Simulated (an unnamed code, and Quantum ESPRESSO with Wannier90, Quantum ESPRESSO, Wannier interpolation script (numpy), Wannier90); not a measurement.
**Do two codes agree on the Hall response of NiPt?**

The same cell of NiPt goes through two programs. Which numbers are robust?

Calculated with the unnamed code, and Quantum ESPRESSO with Wannier90; PBE, plane waves, spinors with spin–orbit coupling; Wannier interpolation.

## Step 1: The structure

Symmetry: P4/mmm, No. 123, tetragonal system. The conventional cell has a = 2.710 Å, b = 2.710 Å, c = 3.578 Å, α = 90.00°, β = 90.00°, γ = 90.00°. Nearest to Ni lie 8 Pt at 2.62 Å and 4 Ni at 2.71 Å. Nearest to Pt lie 8 Ni at 2.62 Å and 4 Pt at 2.71 Å. Farther neighbours are not listed.

The cell is taken from the Materials Project. The cell comes from a database of computed structures and need not be a phase that has been made.

## Step 2: The state with spin–orbit coupling, the unnamed code

Without spin–orbit coupling the anomalous Hall conductivity of a collinear magnet vanishes, so the run uses two-component states. It also sets the energy scale for the windows of the Wannier step. With the coupling on, the direction of the moments lowers the symmetry and decides which components may be finite. A path through the zone is solved too, as a test for the model.

Starting order: parallel moments, majority spin along (0.00, 0.00, 1.00).

Contents of input.yaml:

```yaml
crystal:
  lattice:
    - [2.7099397941, 0.0, 0.0]
    - [0.0, 2.7099397941, 0.0]
    - [0.0, 0.0, 3.57832]
  atoms:
    - { symbol: Ni, position: [0.5, 0.5, 0.5], spin: 1.0, spin_axis: [0.0, 0.0, 1.0] }
    - { symbol: Pt, position: [0.0, 0.0, 0.0] }
kpoints:
  mp_grid: { grid: [8, 8, 6] }
  band_path:
    path:
      - [0.0, 0.0, 0.0]
      - [0.0, 0.5, 0.0]
      - [0.5, 0.5, 0.0]
      - [0.0, 0.0, 0.0]
      - [0.0, 0.0, 0.5]
      - [0.0, 0.5, 0.5]
    npoints: 15
scf:
  occupations: { method: fermi_dirac, width: 0.05 }
  n_extra_bands: 18
  max_iter: 120
hamiltonian:
  xc: pbe
  pseudopotentials: { kind: nc_fr }
magnetization:
  noncollinear: true
  spin_orbit: true
basis:
  ecutwfc: 1070.0
output:
  write_bands: true
  eigenvalues: true
checkpoint:
  write: ck
```

On the command line:

```sh
> dft run input.yaml --threads 2 --pin off --max-ram 6144MiB --backend cpu --events-out ev --progress --plain --runs-dir out
```

Numbers of over 12 decimals in the logs are rounded to 6 here.

The log of the run:

```text
Warning: basis.ecutwfc = 1070 eV is below the records' recommended 1333.357926 eV, and the density's cutoff is lower with it unless basis.ecutrho_ratio is high enough to keep the records' density cutoff: compare with a run at a higher cutoff
scf.n_extra_bands = 18 over 36 filled bands (N_el = 36.0): the run solves 54 bands
Engine: dft, aarch64-unknown-linux-gnu
Pseudopotentials: kind: nc_fr
[...]
k-point 0: bands = [... 32 lower, 20.9074, 20.9368, 21.0724, 21.6117, 21.6551, 22.0237, 24.0609, 24.0616, ... 14 higher]
  k-point 1: bands = [... 32 lower, 20.6395, 20.8057, 20.8178, 21.2413, 21.4870, 21.6947, 22.5776, 22.6033, ... 14 higher]
  k-point 2: bands = [... 32 lower, 20.0422, 20.1559, 20.4774, 20.4785, 20.5312, 20.7434, 21.0216, 21.1539, ... 14 higher]
  k-point 59: bands = [... 32 lower, 20.4120, 21.1737, 21.9307, 22.1967, 27.2290, 27.4522, 28.3763, 28.5252, ... 14 higher]
[key lines of the parts left out:]
SCF converged after 18 iterations
Magnetization: |M| = 1.0376 μB,  M = (-0.0000, +0.0000, +1.0376) μB
Free energy (F): -8124.935808 eV
Fermi energy:    21.197845 eV
```

Run time: 88 s. Hardware: 2 threads of Arm Neoverse V1, shared host; peak memory 0.7 GiB; 2.9 min of CPU time.

This step gave:

```
Fermi energy  : 21.20 eV
magnetization : 1.038 μB
```

The run ends ferromagnetic, in the typed pattern.

The cutoff lies under the one recommended for these potentials, to save time; total energies need not be converged at it.

## Step 3: Wannier functions

The dense sums are done on a tight-binding model made from this coarse mesh. The frozen window covers the Fermi energy, where the model has to be best; the outer window reaches high to give the trial orbitals states to project on.

Trial orbitals: Ni 4s, Ni 4p, Ni 3d, Pt 6s, Pt 6p and Pt 5d (36 spinor functions). The windows are counted from the Fermi energy of the run before: outer to 44.7 eV above it, frozen to 3.0 eV.

input.yaml, the sections that differ from step 2:

```yaml
kpoints:
  mp_grid: { grid: [8, 8, 6] }
checkpoint:
  read: ck
  post_process_only: true
output:
  wannier:
    kmesh: [5, 5, 4]
    projections:
      - { species: Ni, l: s, shell: 4 }
      - { species: Ni, l: p, shell: 4 }
      - { species: Ni, l: d, shell: 3 }
      - { species: Pt, l: s, shell: 6 }
      - { species: Pt, l: p, shell: 6 }
      - { species: Pt, l: d, shell: 5 }
    seedname: w
    disentanglement: { window: [11.32, 65.88], frozen_window: [11.32, 24.2] }
# crystal, scf, hamiltonian, magnetization, basis: as in step 2
```

The log of the run:

```text
[...]
Ni: the file doesn't list 4p, so it is added from the neutral free atom
Pt: the file doesn't list 6p, so it is added from the neutral free atom
[...]
Crystal: 2 atoms, lattice volume = 26.278 Å³
Basis set: ecut = 1070 eV, 2059 PW (Γ)
Bands: 54, of which v1, the nominal top of the filled ones, is band 36 counted from 1 (35 counted from 0)
Symmetry: 8 space group operations + 8 with time reversal
[...]
--- Band table (eV; the first three rows and the last of 60) ---
  k-point 0: bands = [... 32 lower, 20.9074, 20.9368, 21.0724, 21.6117, 21.6551, 22.0237, 24.0609, 24.0616, ... 14 higher]
  k-point 1: bands = [... 32 lower, 20.6395, 20.8057, 20.8178, 21.2413, 21.4870, 21.6947, 22.5776, 22.6033, ... 14 higher]
  k-point 2: bands = [... 32 lower, 20.0422, 20.1559, 20.4774, 20.4785, 20.5312, 20.7434, 21.0216, 21.1539, ... 14 higher]
  k-point 59: bands = [... 32 lower, 20.4120, 21.1737, 21.9307, 22.1967, 27.2290, 27.4522, 28.3763, 28.5252, ... 14 higher]
[key lines of the parts left out:]
Magnetization: |M| = 1.0376 μB,  M = (-0.0000, +0.0000, +1.0376) μB
Free energy (F): -8124.935808 eV
Fermi energy:    21.197845 eV
```

Run time: 2.2 min. Hardware: 2 threads; peak memory 1.3 GiB.

The run warns that some states missed the solver's threshold; the test on the path below shows whether that reached the model.

The run wrote the overlaps, projections and energies for the next step.

## Step 4: Berry-phase sums

Now the model is summed over the zone. Several meshes show the convergence; the finer ones use the symmetry of the state to skip equivalent points.

A script picks the subspace from the projections, lowers the spread by a short descent, and takes spin and orbital operators from the orthonormalised projections. Pairs of states closer than 0.02 eV are damped in the spin and orbital sums (the key broadening serves the optics alone). Meshes are rounded to multiples of the Wannier mesh, and the results are averaged over the point group, which imposes its zeros and equalities. The tops of the windows are set anew from the energies on the Wannier mesh. The key l_leaves_out drops the listed p shells from the orbital operator. Vectors are given as (σ_yz, σ_zx, σ_xy). The axis is that of the majority spin, which the programs print as a positive magnetization (up less down electrons); the magnetic moment of electrons points against their spin, so papers that count along it give the other sign.

Contents of berry.in:

```
seed = w
model = projections
fermi_energy = 21.19785
temperature = 300
threads = 2
electrons = 20
moments = -0.000 0.000 0.715  0.000 -0.000 0.296
meshes = 20 20 16  45 45 36  65 65 52
reduce_mesh = true
outer_window = 11.32 65.07
frozen_window = 11.32 24.20
subspace_iterations = 15
spread_steps = 150
start = atomic
l_leaves_out = 2 5  # p shells of the metals
broadening = 0.1
plane = -0.5 -0.5 -0.0  1 0 0  0 1 0
plane_points = 61
node_window = 0.2
node_mesh = 14
tight_binding_limit = true
bands_file = bands.tsv
path = 0 0 0  0 0.5 0  0.5 0.5 0  0 0 0  0 0 0.5  0 0.5 0.5
check_window = 1.5
```

On the command line:

```sh
> python berry.py berry.in
```

The log of the run:

```text
Wannier interpolation of Berry-phase quantities

 bands 86, functions 36, k-points 100 (5 5 4), neighbours 6
 states in the outer window: 62 to 69; frozen: 20 to 24
 subspace: Omega_I = 23.7391 A^2 after 15 iterations; least singular value of the projections 6.58e-02; spread descent 58 steps; share on the trial orbitals 0.9894
 total spread 38.3862 A^2
   n      centre (A)                     spread (A^2)
   1    1.3549    1.3550    1.7893     1.3065
   2    1.3550    1.3548    1.7892     1.3131
   3    1.3550    1.3550    1.7890     1.5880
   4    1.3550    1.3550    1.7891     1.6102
   5    1.3550    1.3550    1.7892     1.5363
   6    1.3550    1.3550    1.7892     1.5412
[...]
sums are averaged over 16 operations of the point group (8 with time reversal)
 Fermi level of the model for 20 electrons at 300 K: 21.1995 eV (+2 meV from the typed one)

 bands on the path within 1.5 eV of the Fermi level: miss against the run's own, r.m.s. 19.1 meV, largest 157 meV (1395 levels)
 model ready after 18 s

 anomalous Hall conductivity at the Fermi level (S/cm)
   mesh            T = 0: yz          zx          xy    |  T: yz          zx          xy       seconds   points summed
   20   20   16          0.0         0.0      1168.9  |         0.0         0.0      1143.7       9.1      6400
   45   45   36          0.0         0.0      1293.3  |         0.0         0.0      1200.1      10.8      7500
   65   65   52          0.0         0.0      1283.1  |         0.0         0.0      1217.2      27.6     19600
 mesh 20 20 16: spin Hall z:xy x:yz y:zx    1736.9    2367.9    2125.8; orbital    1660.6    1296.6    1045.6; Nernst   0.000   0.000  -1.619
 mesh 45 45 36: spin Hall z:xy x:yz y:zx    1726.8    2310.9    2098.8; orbital    1730.1    1159.2    1037.2; Nernst   0.000   0.000  -1.505
 mesh 65 65 52: spin Hall z:xy x:yz y:zx    1722.7    2265.9    2144.2; orbital    1727.4    1163.0    1019.8; Nernst   0.000   0.000  -1.250
 without the off-diagonal position elements, mesh 45 45 36, at T:         0.0         0.0      1202.6
 largest part removed by the averaging on the shifted mesh 20 20 16 (noise of model and mesh): ahc 44, shc 166, ohc 145

 at the Fermi level, T = 300 K: states below 20.000, density of states 3.007 /eV a cell
 anomalous Nernst conductivity yz zx xy (A/(m K)):     0.000     0.000    -1.250
 plasma energies xx yy zz (eV):    5.761    5.761    5.146
 spin moment of the model (muB):    0.000    0.000    0.997
 orbital moment about the atoms (muB):   0.0000   0.0000   0.1081
 spin Hall conductivity ((hbar/e) S/cm); rows current, columns field
   x         0.0        0.0        0.0
             0.0        0.0     2265.9
             0.0    -2144.2        0.0
   y         0.0        0.0    -2265.9
             0.0        0.0        0.0
          2144.2        0.0        0.0
   z         0.0     1722.7        0.0
         -1722.7        0.0        0.0
             0.0        0.0        0.0
 orbital (atom-centred) Hall conductivity ((hbar/e) S/cm); rows current, columns field
   x         0.0        0.0        0.0
             0.0        0.0     1163.0
             0.0    -1019.8        0.0
   y         0.0        0.0    -1163.0
             0.0        0.0        0.0
          1019.8        0.0        0.0
   z         0.0     1727.4        0.0
         -1727.4        0.0        0.0
             0.0        0.0        0.0
[...]
curvature map on 61 x 61 points: largest |Omega| x y z (A^2)        0.0        0.0      125.2

 touching points of neighbouring bands within 0.2 eV: 40 found (12 s; the search isn't exhaustive)
    k (fractional)              lower band  E-EF (eV)  Chern number
  -0.5000  -0.5000   0.1001       16       0.006 line or unresolved
   0.0171   0.2148   0.4337       21      -0.128 line or unresolved
   0.2148   0.0171   0.4337       21      -0.128 line or unresolved
   0.3626  -0.1278   0.0000       21       0.065 line or unresolved
  -0.1278   0.3626   0.0000       21       0.065 line or unresolved
  -0.3335  -0.3518   0.0000       19      -0.149 line or unresolved
  -0.5000   0.0000  -0.2805       20       0.111       +1
   0.0000   0.5000  -0.2805       20       0.111       +1
   0.0866  -0.3456   0.0000       21      -0.025 line or unresolved
  -0.3456   0.0866   0.0000       21      -0.025 line or unresolved
   0.0000   0.5000   0.4972       19      -0.109       +1
   0.5000   0.0000   0.4972       19      -0.109       +1
  -0.0628  -0.3373   0.0000       21      -0.068 line or unresolved
  -0.3373  -0.0628   0.0000       21      -0.068 line or unresolved
   0.2444   0.0054  -0.5000       23       0.165 line or unresolved
   0.0054   0.2444   0.5000       23       0.165 line or unresolved
   0.3709   0.3781   0.0000       20       0.127 line or unresolved
  -0.3286   0.4334   0.0000       18      -0.008 line or unresolved
   0.4334  -0.3286   0.0000       18      -0.008 line or unresolved
  -0.0543  -0.3348   0.0000       21      -0.081 line or unresolved
  -0.3348  -0.0543   0.0000       21      -0.081 line or unresolved
  -0.4800   0.0151  -0.5000       20      -0.019 line or unresolved
   0.0151  -0.4800   0.5000       20      -0.019 line or unresolved
   0.1494   0.3719   0.0000       21       0.117 line or unresolved
   0.3719   0.1494   0.0000       21       0.117 line or unresolved
   0.0318  -0.2099   0.5000       23       0.181 line or unresolved
  -0.2099   0.0318  -0.5000       23       0.181 line or unresolved
   0.0000   0.5000   0.2805       20       0.111       -1
   0.5000   0.0000   0.2805       20       0.111       -1
   0.3279  -0.0209   0.0000       21      -0.116 line or unresolved
  -0.0209   0.3279   0.0000       21      -0.116 line or unresolved
  -0.2148   0.0171   0.4337       21      -0.128 line or unresolved
   0.0171  -0.2148   0.4337       21      -0.128 line or unresolved
   0.3329   0.0472   0.0000       21      -0.091 line or unresolved
   0.0472   0.3329   0.0000       21      -0.091 line or unresolved
   0.0106   0.3269   0.0000       21      -0.121 line or unresolved
   0.3269   0.0106   0.0000       21      -0.121 line or unresolved
   0.0000   0.0000  -0.2632       22       0.103       -1
  -0.5000   0.0000  -0.4972       19      -0.109       -1
   0.0000  -0.5000  -0.4972       19      -0.109       -1

 done after 91 s
```

It took 91 s on 2 threads; peak memory 0.43 GiB; 2.5 min of CPU time.

The model follows the run's bands within 1.5 eV of the Fermi energy to 19 meV r.m.s. and 157 meV at worst, inside the 50 and 400 meV that were set as limits.

On the meshes from coarse to fine the Hall conductivity along the spin axis at 300 K reads 1144, 1200 and 1217 S/cm. The last step changes it by about 1 %, so at the Fermi energy the sum has settled for this model.

On the meshes from coarse to fine the spin Hall component z:xy at 300 K reads 1737, 1727 and 1723 (hbar/e) S/cm. The last step changes it by under 1 %, so at the Fermi energy the sum has settled for this model.

T = 300 K, mesh [65, 65, 52]. Anomalous Hall conductivity, xy against shift of the Fermi energy, zero at the neutral filling:

| shift of the Fermi energy (eV) | anomalous Hall conductivity, xy (S/cm) |
| --- | --- |
| -1.50 | 345 |
| -1.35 | -311 |
| -1.20 | -58.2 |
| -1.05 | -198 |
| -0.95 | -1142 |
| -0.80 | -2587 |
| -0.65 | -3314 |
| -0.50 | -2285 |
| -0.35 | -1495 |
| -0.20 | -244 |
| -0.05 | 1090 |
| 0.00 | 1217 |
| 0.05 | 1271 |
| 0.20 | 1729 |
| 0.35 | 1500 |
| 0.50 | 959 |
| 0.65 | 489 |
| 0.80 | 289 |
| 0.95 | 208 |
| 1.05 | 184 |
| 1.20 | 153 |
| 1.35 | 136 |
| 1.50 | 143 |

T = 300 K, mesh [65, 65, 52]. Table of spin Hall conductivity, z:xy by shift of the Fermi energy, zero at the neutral filling:

| shift of the Fermi energy (eV) | spin Hall conductivity, z:xy ((hbar/e) S/cm) |
| --- | --- |
| -1.50 | -303 |
| -1.40 | -120 |
| -1.30 | -121 |
| -1.20 | -88.8 |
| -1.10 | -264 |
| -1.00 | -190 |
| -0.90 | 452 |
| -0.80 | 970 |
| -0.65 | 1378 |
| -0.55 | 1430 |
| -0.45 | 1544 |
| -0.35 | 1660 |
| -0.25 | 1596 |
| -0.15 | 1486 |
| -0.05 | 1637 |
| 0.00 | 1723 |
| 0.05 | 1726 |
| 0.15 | 1602 |
| 0.25 | 1457 |
| 0.35 | 1207 |
| 0.45 | 1015 |
| 0.55 | 877 |
| 0.65 | 770 |
| 0.80 | 606 |
| 0.90 | 526 |
| 1.00 | 473 |
| 1.10 | 439 |
| 1.20 | 402 |
| 1.30 | 359 |
| 1.40 | 306 |
| 1.50 | 242 |

## Step 5: SCF on spinors, Quantum ESPRESSO

The second program starts from the same cell and the same pattern of moments (typed as fractions of the valence charge, somewhat larger).

Starting order: parallel moments, majority spin along (0.00, 0.00, 1.00).

Contents of scf.in:

```
&control
  calculation = 'scf', prefix = 'w', outdir = './tmp', pseudo_dir = './pseudo'
/
&system
  ibrav = 0, nat = 2, ntyp = 2
  ecutwfc = 83
  occupations = 'smearing', smearing = 'fd', degauss = 0.003675
  nbnd = 55
  noncolin = .true., lspinorb = .true.
  starting_magnetization(1) = 0.083, angle1(1) = 0.0000, angle2(1) = 0.0000
/
&electrons
  conv_thr = 1e-09, mixing_beta = 0.4, mixing_mode = 'plain', electron_maxstep = 100
/
CELL_PARAMETERS angstrom
 2.70993979 0.00000000 0.00000000
 0.00000000 2.70993979 0.00000000
 0.00000000 0.00000000 3.57832000
ATOMIC_SPECIES
 Ni 1.0 Ni.upf
 Pt 1.0 Pt.upf
ATOMIC_POSITIONS crystal
 Ni 0.50000000 0.50000000 0.50000000
 Pt 0.00000000 0.00000000 0.00000000
K_POINTS automatic
 8 8 6 0 0 0
```

On the command line:

```sh
> OMP_NUM_THREADS=1 mpirun -n 2 pw.x -nk 2 -in scf.in > scf.out
```

The log of the run:

```text
[excerpt: banner, timings and solver notes left out]
Program PWSCF v.7.5 starts
     bravais-lattice index     =            0
     lattice parameter (alat)  =       5.1210  a.u.
     unit-cell volume          =     177.3352 (a.u.)^3
     number of atoms/cell      =            2
     number of atomic types    =            2
     number of electrons       =        36.00
     number of Kohn-Sham states=           55
[...]
Called by *egterg:
     Called by h_psi:
     General routines
     Parallel routines
=------------------------------------------------------------------------------=
   JOB DONE.
=------------------------------------------------------------------------------=
=------------------------------------------------------------------------------=
   JOB DONE.
=------------------------------------------------------------------------------=
[key lines of the parts left out:]
total magnetization       =     0.00     0.00     1.04 Bohr mag/cell
!    total energy              =    -597.17692828 Ry
the Fermi energy is    21.1995 ev
convergence has been achieved in  14 iterations
```

Numbers from this step:

```
Fermi energy           : 21.20 eV
magnetization          : 0, 0, 1.04 μB
absolute magnetization : 1.12 μB
```

The run ends ferromagnetic, in the typed pattern.

## Step 6: States on the Wannier mesh

This interface needs every point of a uniform mesh, without symmetry, and many empty states for the outer window.

Contents of nscf.in:

```
&control
  calculation = 'nscf', prefix = 'w', outdir = './tmp', pseudo_dir = './pseudo', verbosity = 'low'
/
&system
  ibrav = 0, nat = 2, ntyp = 2
  ecutwfc = 83
  occupations = 'smearing', smearing = 'fd', degauss = 0.003675
  nbnd = 90
  noncolin = .true., lspinorb = .true.
  starting_magnetization(1) = 0.083, angle1(1) = 0.0000, angle2(1) = 0.0000
  nosym = .true., noinv = .true.
/
&electrons
  conv_thr = 1e-09, mixing_beta = 0.4, mixing_mode = 'plain', electron_maxstep = 100, diago_full_acc = .true.
/
CELL_PARAMETERS angstrom
 2.70993979 0.00000000 0.00000000
 0.00000000 2.70993979 0.00000000
 0.00000000 0.00000000 3.57832000
ATOMIC_SPECIES
 Ni 1.0 Ni.upf
 Pt 1.0 Pt.upf
ATOMIC_POSITIONS crystal
 Ni 0.50000000 0.50000000 0.50000000
 Pt 0.00000000 0.00000000 0.00000000
K_POINTS crystal
100
 0.0000000000 0.0000000000 0.0000000000 0.01000000
 0.0000000000 0.0000000000 0.2500000000 0.01000000
 0.0000000000 0.0000000000 0.5000000000 0.01000000
 ... (the rest of the uniform mesh)
```

On the command line:

```sh
> OMP_NUM_THREADS=1 mpirun -n 2 pw.x -nk 2 -in nscf.in > nscf.out
```

The log of the run:

```text
[excerpt: banner, timings and solver notes left out]
[banner, memory and clock lines left out]
     bravais-lattice index     =            0
     lattice parameter (alat)  =       5.1210  a.u.
     unit-cell volume          =     177.3352 (a.u.)^3
     number of atoms/cell      =            2
     number of atomic types    =            2
     number of electrons       =        36.00
     number of Kohn-Sham states=           90
     kinetic-energy cutoff     =      83.0000  Ry
     charge density cutoff     =     332.0000  Ry
[...]
new r_m :   0.3991 (alat units)  2.0436 (a.u.) for type    2
     The potential is recalculated from file :
     ./tmp/w.save/charge-density
     Starting wfcs are   40 randomized atomic wfcs +   50 random wfcs
     Band Structure Calculation
     End of band structure calculation
     Number of k-points >= 100: set verbosity='high' to print the bands.
     the Fermi energy is    21.1911 ev
     (compare with:    21.1995 eV, computed in scf)
     XML data file, pseudopotentials, collected wavefunctions
```

[end of part 1 of 2]

[Logs and program files are shortened in this print: banners, set-up blocks, solver, clock and traceback lines can be left out without a mark of their own.]

[Logs are printed without paths, hosts, clocks, repeated set-up lines and the standing remarks that a program may print on its own settings, such as how far it seeks lower states.]

[Hosts, paths, dates, database ids (printed as entryN), source tags and the programs' standing remarks are cut or masked in the printed files.]

[Where a cell is said to come from a database of computed structures, the database is the Materials Project.]

[Lattice constants of own cells that a recipe calls measured were typed without a cited source.]
